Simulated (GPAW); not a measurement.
# Dielectric function and optical constants of AlP

Aim: the dielectric function of AlP, and the optical constants that follow from it. The cell comes from an older database entry, whose edges can differ from later determinations, mostly by under a per cent.

Method: DFT, LDA, plane-wave PAW (GPAW data sets), scalar-relativistic, RPA, optical limit, in GPAW 26.7.0.

The database entry behind the starting cell differs from later determinations by our own check (0.1 to 0.3 % short, probably kX units), so it need not match the best structure at ambient conditions.

### Step 1. The structure

It takes space group F-43m (No. 216, cubic). The conventional cell has a = 5.451 Å, b = 5.451 Å, c = 5.451 Å, α = 90.00°, β = 90.00°, γ = 90.00°. P has 4 Al at 2.36 Å nearest. Al has 4 P at 2.36 Å nearest. Farther neighbours are not listed.

Coordinates:

```cif
data_structure
_symmetry_space_group_name_H-M 'P 1'
_symmetry_Int_Tables_number 1
_cell_length_a 3.8544
_cell_length_b 3.8544
_cell_length_c 3.8544
_cell_angle_alpha 60.000
_cell_angle_beta 60.000
_cell_angle_gamma 60.000
_cell_volume 40.49
loop_
_atom_site_label
_atom_site_type_symbol
_atom_site_fract_x
_atom_site_fract_y
_atom_site_fract_z
_atom_site_occupancy
P1 P 0.75000 0.75000 0.75000 1
Al2 Al 0.00000 0.00000 0.00000 1
```

### Step 2. Ground state

First the ground state: is it a metal or has it a gap?

This step: DFT, LDA, plane-wave PAW (GPAW data sets), scalar-relativistic, ground state (GPAW 26.7.0).

Contents of gs.py:

```python
from ase import Atoms
from ase.dft.bandgap import bandgap
from gpaw import GPAW, PW, FermiDirac

atoms = Atoms(['P', 'Al'],
              cell=[[0.000000000000, 2.725500000000, 2.725500000000],
                    [2.725500000000, 0.000000000000, 2.725500000000],
                    [2.725500000000, 2.725500000000, 0.000000000000]],
              scaled_positions=[[0.750000000000, 0.750000000000, 0.750000000000],
                                [0.000000000000, 0.000000000000, 0.000000000000]],
              pbc=[True, True, True])
atoms.calc = GPAW(mode=PW(450), xc='LDA', kpts={'size': (7, 7, 7), 'gamma': True},
                  occupations=FermiDirac(0.05), maxiter=150, txt='gs.txt')
print('energy (eV)', atoms.get_potential_energy())
print('Fermi level (eV)', atoms.calc.get_fermi_level())
print('valence electrons', atoms.calc.get_number_of_electrons())
print('gap (eV)', bandgap(atoms.calc, output=None)[0])
print('direct gap (eV)', bandgap(atoms.calc, direct=True, output=None)[0])
atoms.calc.write('gs.gpw')
```

Run with:

```sh
$ OMP_NUM_THREADS=1 python gs.py
```

Numbers of over 12 decimals in the logs are rounded to 6 here.

The program printed:

```text
__  _  _
 | _ |_)|_||  |
 |__||  | ||/\| - 26.7.0

Versions:
  Python: 3.12.14
  ASE:    3.29.0
  Numpy:  2.5.5
  Scipy:  1.18.1
  Libxc:  7.0.0

Input parameters:
  mode=PW(ecut=450.000000),
  kpts=MonkhorstPack(size=(7, 7, 7), gamma=True),
  maxiter=150,
  occupations=Occupations(name='fermi-dirac', width=0.05, fixmagmom=False),
  xc=XC(name='LDA')

Diagonalizing LCAO Hamiltonian
Converting LCAO to pw mode

                    P

       Al

Atoms  # Å, Bohr magnetons
|   | symbol |        x |        y |        z |    initial magnetic moments |
| 0 |      P | 4.088250 | 4.088250 | 4.088250 | ( 0.0000,  0.0000,  0.0000) |
| 1 |     Al | 0.000000 | 0.000000 | 0.000000 | ( 0.0000,  0.0000,  0.0000) |

Unit cell  # Å
| periodic |        x |        y |        z |  lengths |    angles |
|      yes | 0.000000 | 2.725500 | 2.725500 | 3.854439 | 60.000000 |
|      yes | 2.725500 | 0.000000 | 2.725500 | 3.854439 | 60.000000 |
|      yes | 2.725500 | 2.725500 | 0.000000 | 3.854439 | 60.000000 |

Number of symmetries: 24
Symmetry operations  # r_c * U_cc + t_c -> r_c
|    | kind |            matrix            |
|  0 |  E   |  1, 0, 0,  0, 1, 0,  0, 0, 1 |
|  1 |  σ   |  1, 0, 0,  0, 0, 1,  0, 1, 0 |
|  2 |  σ   |  1, 0,-1,  0, 1,-1,  0, 0,-1 |
|  3 |  C3  |  1, 0,-1,  0, 0,-1,  0, 1,-1 |
|  4 |  C3  |  1,-1, 0,  0,-1, 1,  0,-1, 0 |
|  5 |  σ   |  1,-1, 0,  0,-1, 0,  0,-1, 1 |
|  6 |  σ   |  0, 1, 0,  1, 0, 0,  0, 0, 1 |
|  7 |  C3  |  0, 1, 0,  0, 0, 1,  1, 0, 0 |
|  8 |  C2  |  0, 1,-1,  1, 0,-1,  0, 0,-1 |
|  9 |  S4  |  0, 1,-1,  0, 0,-1,  1, 0,-1 |
| 10 |  C3  |  0, 0, 1,  1, 0, 0,  0, 1, 0 |
| 11 |  σ   |  0, 0, 1,  0, 1, 0,  1, 0, 0 |
| 12 |  S4  |  0, 0,-1,  1, 0,-1,  0, 1,-1 |
| 13 |  C3  |  0, 0,-1,  0, 1,-1,  1, 0,-1 |
| 14 |  S4  |  0,-1, 1,  1,-1, 0,  0,-1, 0 |
| 15 |  C2  |  0,-1, 1,  0,-1, 0,  1,-1, 0 |
| 16 |  C3  |  0,-1, 0,  1,-1, 0,  0,-1, 1 |
| 17 |  S4  |  0,-1, 0,  0,-1, 1,  1,-1, 0 |
| 18 |  S4  | -1, 1, 0, -1, 0, 1, -1, 0, 0 |
| 19 |  C3  | -1, 1, 0, -1, 0, 0, -1, 0, 1 |
| 20 |  C3  | -1, 0, 1, -1, 1, 0, -1, 0, 0 |
| 21 |  S4  | -1, 0, 1, -1, 0, 0, -1, 1, 0 |
| 22 |  σ   | -1, 0, 0, -1, 1, 0, -1, 0, 1 |
| 23 |  C2  | -1, 0, 0, -1, 0, 1, -1, 1, 0 |

BZ-sampling:
  Number of BZ points: 343
  Number of IBZ points: 20

  Monkhorst-Pack size: [7, 7, 7]
  Monkhorst-Pack shift: [0, 0, 0]

K-points  # in reciprocal-cell coordinates
|     |                                coordinates |     weight |
|   0 | (  0.00000000,   0.00000000,   0.00000000) | 0.00291545 |
|   1 | (  0.14285714,   0.14285714,   0.00000000) | 0.01749271 |
|   2 | (  0.14285714,   0.14285714,   0.14285714) | 0.02332362 |
|   3 | (  0.28571429,   0.14285714,   0.14285714) | 0.03498542 |
|   4 | (  0.28571429,   0.28571429,   0.00000000) | 0.01749271 |
|   5 | (  0.28571429,   0.28571429,   0.14285714) | 0.06997085 |
|   6 | (  0.28571429,   0.28571429,   0.28571429) | 0.02332362 |
|   7 | (  0.42857143,  -0.28571429,  -0.28571429) | 0.03498542 |
|   8 | (  0.42857143,   0.28571429,  -0.42857143) | 0.13994169 |
|   9 | (  0.42857143,   0.28571429,  -0.28571429) | 0.06997085 |
| ... |                                            |            |
|  19 | (  0.42857143,   0.42857143,   0.42857143) | 0.02332362 |

Plane wave coefficients: 893
Cutoff: 450.000000 eV

Spin-components: 1 (collinear spins)
Bands:           8
Projectors:      10
Spin-degeneracy: 2
Datatype:        complex128

Parallelization:
  kpt:    1
  domain: 1
  band:   1

Density:
  Valence electrons: 8.0
  Components: 1
  Grid points: [20 20 20]
  Charge: 0.0  # |e|

Potential:
  Grid points: [20 20 20]

species:
  P:
    name:    Phosphorus
    id:
    Z:       15.0
    valence: 5
    core:    10
    charge:  0.0  # [|e|]
    compensation charges:
      type: gauss
      rc: 0.30  # [Å]
      lmax: 2
    cutoffs:
      filter: 1.69  # [Å]
      core: 1.81  # [Å]
    projectors
    | kind |    occ | energy [eV] | rcut [Å] |
    |   3s |  2.000 |     -14.015 |    0.953 |
    |   3p |  3.000 |      -5.596 |    0.953 |
    |    s |        |      13.197 |    0.953 |
    |    p |        |      21.615 |    0.953 |
    |    d |        |       0.000 |    0.953 |

    Using partial waves for P as LCAO basis

  Al:
    name:    Aluminium
    id:
    Z:       13.0
    valence: 3
    core:    10
    charge:  0.0  # [|e|]
    compensation charges:
      type: gauss
      rc: 0.34  # [Å]
      lmax: 2
    cutoffs:
      filter: 1.91  # [Å]
      core: 2.36  # [Å]
    projectors
    | kind |    occ | energy [eV] | rcut [Å] |
    |   3s |  2.000 |      -7.830 |    1.085 |
    |   3p |  1.000 |      -2.783 |    1.085 |
    |    s |        |      19.382 |    1.085 |
    |    p |        |      24.428 |    1.085 |
    |    d |        |       0.000 |    1.085 |

    Using partial waves for Al as LCAO basis

Reference energy: -15851.027115  # eV

eigensolver:
  PPCG
  Converge bands: occupied
  niter=2

density mixing:
  MSR1-Mixer
  Pratt-step length: 0.05
  Maximum mixing coefficient: 0.75
  Old densities: 10
  SVD Regularization: 0.005
  Good broyden scale: 1.0
  Trust region scale: 1.0
  Backstep threshold: 4.0
  History deletion threshold: 6.0
  Fourier metric: weight=20.0, sigma=0.015

occupation numbers:
  Fermi-Dirac:
    width: 0.0500  # eV

poisson solver:
  ecut: 3600.000000  # eV

xc functional:
  name: None

convergence criteria:
- Maximum [total energy] change in last 3 cyles: 0.0005 eV / valence electron
- Maximum integral of absolute [dens]ity change: 0.0001 electrons / valence electron
- Maximum integral of absolute [eigenst]ate change: 4e-08 eV^2 / valence electron
maximum number of iterations: 150

SCF iterations
|iter     |      energy | eigst |  dens |
|iter:   1||  -11.702266 | -0.20 |       |
|iter:   2||  -11.648373 | -2.22 | -0.77 |
|iter:   3||  -11.389017 | -1.61 | -0.81 |
|iter:   4||  -11.386495 | -3.07 | -1.50 |
|iter:   5||  -11.386475c| -4.32 | -2.10 |
|iter:   6||  -11.386492c| -5.69 | -2.73 |
|iter:   7||  -11.386493c| -7.15 | -3.64 |
|iter:   8||  -11.386493c| -7.50c| -4.19c|

Converged in 8 steps
SCF loop duration: 1.945 s (0.243 s/step)
Energy contributions relative to reference atoms: (reference = -15851.027115)

Energy contributions:
  Kinetic:          15.125140
  Coulomb:         -13.307369
  Zero:             -0.018271
  External:          0.000000
  Xc:              -13.185993
  Entropy:          -0.000000
  Spinorbit:         0.000000
  ----------------------------
  Free energy:     -11.386493
  Extrapolated:    -11.386493

dipole moment: (-6.440990, -6.440990, -6.440990)  # |e|*Ang

Fermi level: 4.891
Eigenvalues  # (at kpt = [0.000, 0.000, 0.000])
| band index |      eig [eV] | occ [0-2] |
|          0 |        -7.422 |     2.000 |
|          1 |         4.122 |     2.000 |
|          2 |         4.122 |     2.000 |
|          3 |         4.122 |     2.000 |
|          4 |         7.277 |     0.000 |
|          5 |         8.601 |     0.000 |
|          6 |         8.601 |     0.000 |
|          7 |         8.601 |     0.000 |

Gap: 1.566 eV
Transition (v -> c):
  (s=0, k=0, n=3, [0.00, 0.00, 0.00]) -> (s=0, k=16, n=4, [0.43, 0.43, 0.00])
Direct/indirect transitions are different
Direct gap: 3.155 eV
Transition at: (s=0, k=0, n=3, [0.00, 0.00, 0.00])

--- standard output ---
energy (eV) -11.386493
Fermi level (eV) 4.891255
valence electrons 8.0
gap (eV) 1.565658
direct gap (eV) 3.155041
```

The job ended after 3.7 s (1 thread of Arm Neoverse V1, shared host; peak memory 0.12 GiB).

Read-outs, printed or worked out from the files:

- energy: -11.39 eV
- Fermi energy: 4.891 eV
- gap on the k-mesh: 1.566 eV
- direct gap on the mesh: 3.155 eV
- electrons: 8

There is a gap, 1.57 eV on this mesh (points off the mesh can give less), so no carriers' term is needed.

### Step 3. Bands for the response

At the fixed density, many empty bands are solved on the mesh of the response, since the spectrum sums over them.

This step: DFT, LDA, plane-wave PAW (GPAW data sets), scalar-relativistic, bands at fixed density (GPAW 26.7.0).

Contents of nscf.py:

```python
from ase.dft.bandgap import bandgap
from gpaw import GPAW, FermiDirac

calc = GPAW('gs.gpw').fixed_density(kpts={'size': (16, 16, 16), 'gamma': True}, nbands=32, convergence={'bands': 26},
                                    occupations=FermiDirac(0.001), txt='nscf.txt')
print('gap (eV)', bandgap(calc, output=None)[0])
print('direct gap (eV)', bandgap(calc, direct=True, output=None)[0])
print('top band over the Fermi level (eV)', min(calc.get_eigenvalues(kpt=k)[25] for k in range(len(calc.get_ibz_k_points()))) - calc.get_fermi_level())
calc.write('full.gpw', mode='all')
```

Run with:

```sh
$ OMP_NUM_THREADS=1 python nscf.py
```

The program printed:

```text
Diagonalizing LCAO Hamiltonian
Converting LCAO to pw mode
convergence criteria:
- Maximum integral of absolute [eigenst]ate change: 4e-08 eV^2 / valence electron
maximum number of iterations: 150

SCF iterations
|iter     |      energy | eigst |  dens |
|iter:   1||             | +3.43 |       |
|iter:   2||             | +1.68 |       |
|iter:   3||             | -0.48 |       |
|iter:   4||             | -1.92 |       |
|iter:   5||             | -3.49 |       |
|iter:   6||             | -4.78 |       |
|iter:   7||             | -6.26 |       |
|iter:   8||             | -7.22 |       |
|iter:   9||             | -7.80c|       |
SCF steps: 9
  __  _  _
 | _ |_)|_||  |
 |__||  | ||/\| - 26.7.0

Versions:
  Python: 3.12.14
  ASE:    3.29.0
  Numpy:  2.5.5
  Scipy:  1.18.1
  Libxc:  7.0.0

Input parameters:
  mode=PW(ecut=450.000000),
  convergence={'bands': 26},
  gpts=array([20, 20, 20]),
  kpts=MonkhorstPack(size=(16, 16, 16), gamma=True),
  maxiter=150,
  nbands=32,
  occupations=Occupations(name='fermi-dirac', width=0.001, fixmagmom=False),
  parallel={},
  xc=XC(name='LDA')

--- standard output ---
gap (eV) 1.435707
direct gap (eV) 3.155041
top band over the Fermi level (eV) 28.230772
```

Wall time 57 s (1 thread); peak memory 0.22 GiB.

Read-outs, printed or worked out from the files:

```
gap on the k-mesh : 1.436 eV
```

### Step 4. Dielectric function, RPA

Transitions between filled and empty bands, summed over the zone, give the optical response, so mesh, band count and broadening shape it.

The induced potential is part of this response.

This step: DFT, LDA, plane-wave PAW (GPAW data sets), scalar-relativistic, RPA, optical limit (GPAW 26.7.0).

Contents of df.py:

```python
from gpaw.response.df import DielectricFunction

df = DielectricFunction('full.gpw', frequencies={'type': 'nonlinear', 'domega0': 0.03, 'omega2': 8},
                        ecut=50,
                        eta=0.15,
                        nbands=26,
                        txt='df.txt')
for direction in ['x']:
    df.get_dielectric_function(xc='RPA', direction=direction, filename=f'df_{direction}.csv')
```

Run with:

```sh
$ OMP_NUM_THREADS=1 python df.py
```

The program printed:

```text
Using integrator: PointIntegrator
NonLinearFrequencyDescriptor(from 0.000 to 45.181 eV, 452 points)
Nonperiodic BCs:  [False False False]
Using integrator: PointIntegrator
NonLinearFrequencyDescriptor(from 0.000 to 45.181 eV, 452 points)
Nonperiodic BCs:  [False False False]

Calculating chi0 body with:
    Ground state adapter containing:
    Number of spins: 1
    Number of kpoints: 4096
    Number of irreducible kpoints: 145
    Number of completely occupied states: 4
    Number of partially occupied states: 4

    Linear response parametrization:
    q_c: [0.0, 0.0, 0.0]
    Number of frequency points: 452
    Planewave cutoff: 50.0
    Number of bands: 26
    Number of planewaves: 27
    Broadening (eta): 0.15

Integrating chi0 body.

Symmetries of q_c:
    Direct symmetries (Uq -> q): 24
    Indirect symmetries (TUq -> q): 24
In total 48 allowed symmetries.

145 groups of equivalent kpoints. 96.4599609375% reduction.

Integral kind: spectral function

Calculating chi0 optical extensions with:
    Ground state adapter containing:
    Number of spins: 1
    Number of kpoints: 4096
    Number of irreducible kpoints: 145
    Number of completely occupied states: 4
    Number of partially occupied states: 4

    Linear response parametrization:
    Number of frequency points: 452
    Planewave cutoff: 50.0
    Number of bands: 26
    Number of planewaves: 27
    Broadening (eta): 0.15
Integrating chi0 head and wings.

Symmetries of q_c:
    Direct symmetries (Uq -> q): 24
    Indirect symmetries (TUq -> q): 24
In total 48 allowed symmetries.

145 groups of equivalent kpoints. 96.4599609375% reduction.

Integral kind: spectral function wings
```

It took 7.4 s on 1 thread; peak memory 0.22 GiB.

This step gave:

```
electronic dielectric constant ε∞, mean over x, y and z (by symmetry where fewer were run) : 7.973
main peak of Im epsilon, first axis                                                        : 4.362 eV
centre of weight of the strongest loss peak in the window                                  : 16.61 eV
```

Values under the direct gap are tails of Lorentzian lines. Table of Im ε, E ∥ x by photon energy; read off at these points:

```tsv
photon energy (eV)	Im ε, E ∥ x
0.00	0
0.50	0.0463
1.00	0.100
1.50	0.173
2.00	0.289
2.50	0.515
3.00	1.17
3.50	5.39
4.00	15.0
4.38	23.1
4.50	21.8
5.00	12.7
5.50	12.0
6.00	9.64
6.50	5.87
7.00	4.72
7.50	4.05
8.00	3.40
8.50	2.58
9.00	2.33
9.50	1.96
10.00	1.60
10.50	1.31
11.00	1.13
11.50	0.871
12.00	0.707
12.50	0.624
13.00	0.574
13.50	0.415
14.00	0.388
14.50	0.368
15.00	0.336
15.50	0.314
16.00	0.303
16.50	0.324
17.00	0.296
17.50	0.248
18.00	0.242
18.50	0.228
19.00	0.170
19.50	0.166
```

Table of Re ε, E ∥ x by photon energy:

```tsv
photon energy (eV)	Re ε, E ∥ x
0.0	7.97
0.5	8.05
1.0	8.29
1.5	8.73
2.0	9.48
2.5	10.8
3.0	13.2
3.5	17.8
4.0	16.7
4.5	3.79
5.0	-4.31
5.5	-2.03
6.0	-3.66
6.5	-3.83
7.0	-3.53
7.5	-3.06
8.0	-2.42
8.5	-2.37
9.0	-1.89
9.5	-1.86
10.0	-1.59
10.5	-1.47
11.0	-1.33
11.5	-1.18
12.0	-0.878
12.5	-0.685
13.0	-0.673
13.5	-0.491
14.0	-0.289
14.5	-0.241
15.0	-0.110
15.5	-0.0425
16.0	0.0250
16.5	0.0888
17.0	0.0978
17.5	0.138
18.0	0.200
18.5	0.198
19.0	0.252
19.5	0.297
```

Values under the direct gap are tails of Lorentzian lines. Loss function −Im 1/ε at q → 0, E ∥ x against energy loss; read off at these points:

energy loss (eV), loss function −Im 1/ε at q → 0, E ∥ x and a bar:
```
     0.00       0.00 
     0.50       0.00 
     1.00       0.00 
     1.50       0.00 
     2.00       0.00 
     2.50       0.00 
     3.00       0.01 
     3.50       0.02 
     4.00       0.03 
     4.50       0.04 
     5.00       0.07 #
     5.50       0.08 #
     6.00       0.09 #
     6.50       0.12 #
     7.00       0.14 #
     7.50       0.16 #
     8.00       0.20 ##
     8.50       0.21 ##
     9.00       0.26 ##
     9.50       0.27 ##
    10.00       0.31 ###
    10.50       0.34 ###
    11.00       0.37 ###
    11.50       0.41 ####
    12.00       0.56 #####
    12.50       0.73 #######
    13.00       0.73 #######
    13.50       1.00 #########
    14.00       1.66 ###############
    14.50       1.90 #################
    15.00       2.69 #########################
    15.50       3.12 #############################
    16.00       3.28 ##############################
    16.50       2.87 ##########################
    17.00       3.05 ############################
    17.28       3.15 #############################
    17.50       3.08 ############################
    18.00       2.46 ######################
    18.50       2.50 #######################
    19.00       1.84 #################
    19.50       1.44 #############
```

The refractive index n and extinction k by photon energy:

```tsv
photon energy (eV)	n	k
0	2.82	0
1	2.88	0.0174
2	3.08	0.0470
3	3.64	0.161
4	4.42	1.70
5	2.14	2.98
6	1.82	2.64
7	1.09	2.17
8	0.936	1.82
9	0.744	1.56
10	0.576	1.39
11	0.455	1.24
12	0.353	1.00
13	0.325	0.883
14	0.312	0.622
15	0.349	0.482
16	0.406	0.373
17	0.452	0.327
18	0.507	0.238
19	0.528	0.161
```

Values under the direct gap are tails of Lorentzian lines. The Im ε, E ∥ x by photon energy; read off at these points:

```tsv
photon energy (eV)	without local fields	with local fields
0.0	0	0
1.0	0.120	0.100
2.0	0.346	0.289
3.0	1.39	1.17
4.0	18.7	15.0
4.3	28.9	22.7
4.4	28.6	22.9
5.0	14.4	12.7
5.5	14.8	12.0
6.0	10.7	9.64
7.0	4.90	4.72
8.0	3.42	3.40
9.0	2.10	2.33
10.0	1.30	1.60
11.0	0.802	1.13
12.0	0.532	0.707
13.0	0.389	0.574
14.0	0.318	0.388
15.0	0.268	0.336
16.0	0.212	0.303
17.0	0.151	0.296
18.0	0.131	0.242
19.0	0.0824	0.170
```

At chosen wavelengths:

```tsv
wavelength (nm)	n	k	R (%)	1/α
1550	2.86	0.013	23.2	9.1 µm
800	2.97	0.031	24.6	2.1 µm
633	3.07	0.045	25.8	1.1 µm
450	3.43	0.108	30.2	331 nm
405	3.70	0.183	33.1	176 nm
308	4.42	1.748	45.5	14 nm
248	2.14	2.981	54.3	6.6 nm
```

Below the direct gap, k and the depth come from the tails of the Lorentzian lines, not from transitions.

Rows near the edge hang on the gap, which this functional as a rule makes too small, and phonon-assisted absorption is left out.

### Step 5. Results

```
electronic dielectric constant ε∞, mean over x, y and z (by symmetry where fewer were run) (RPA) : 7.97
main peak of Im epsilon, first axis                                                              : 4.36 eV
centre of weight of the strongest loss peak in the window, first axis                            : 16.6 eV
```

What this shows: At this level (LDA, RPA) AlP has ε∞ = 7.97 and n = 2.86 at 1550 nm, and Im ε peaks at 4.4 eV. On the mesh the gap is 1.44 eV and the least direct gap 3.16 eV, so on this mesh the band edges lie at different points. Local fields change the static value along x from 9.03 to 7.97 (-12 %). Distinct maxima of Im ε, read by a parabola through the highest points, lie at 4.36 eV (23) and 5.50 eV (12). Excitons and phonon-assisted transitions are missing; LDA gaps are as a rule too small, which pulls the onset down and ε∞ up. The sum runs over mesh points, so small or evenly spaced maxima can still be ripples of the mesh.

[Machine, clock and banner lines and Python warnings are left out of the logs.]

[Logs are printed without paths, hosts, clocks, repeated set-up lines and the standing remarks that a program may print on its own settings, such as how far it seeks lower states.]

[Hosts, paths, dates, database ids (printed as entryN), source tags and the programs' standing remarks are cut or masked in the printed files.]
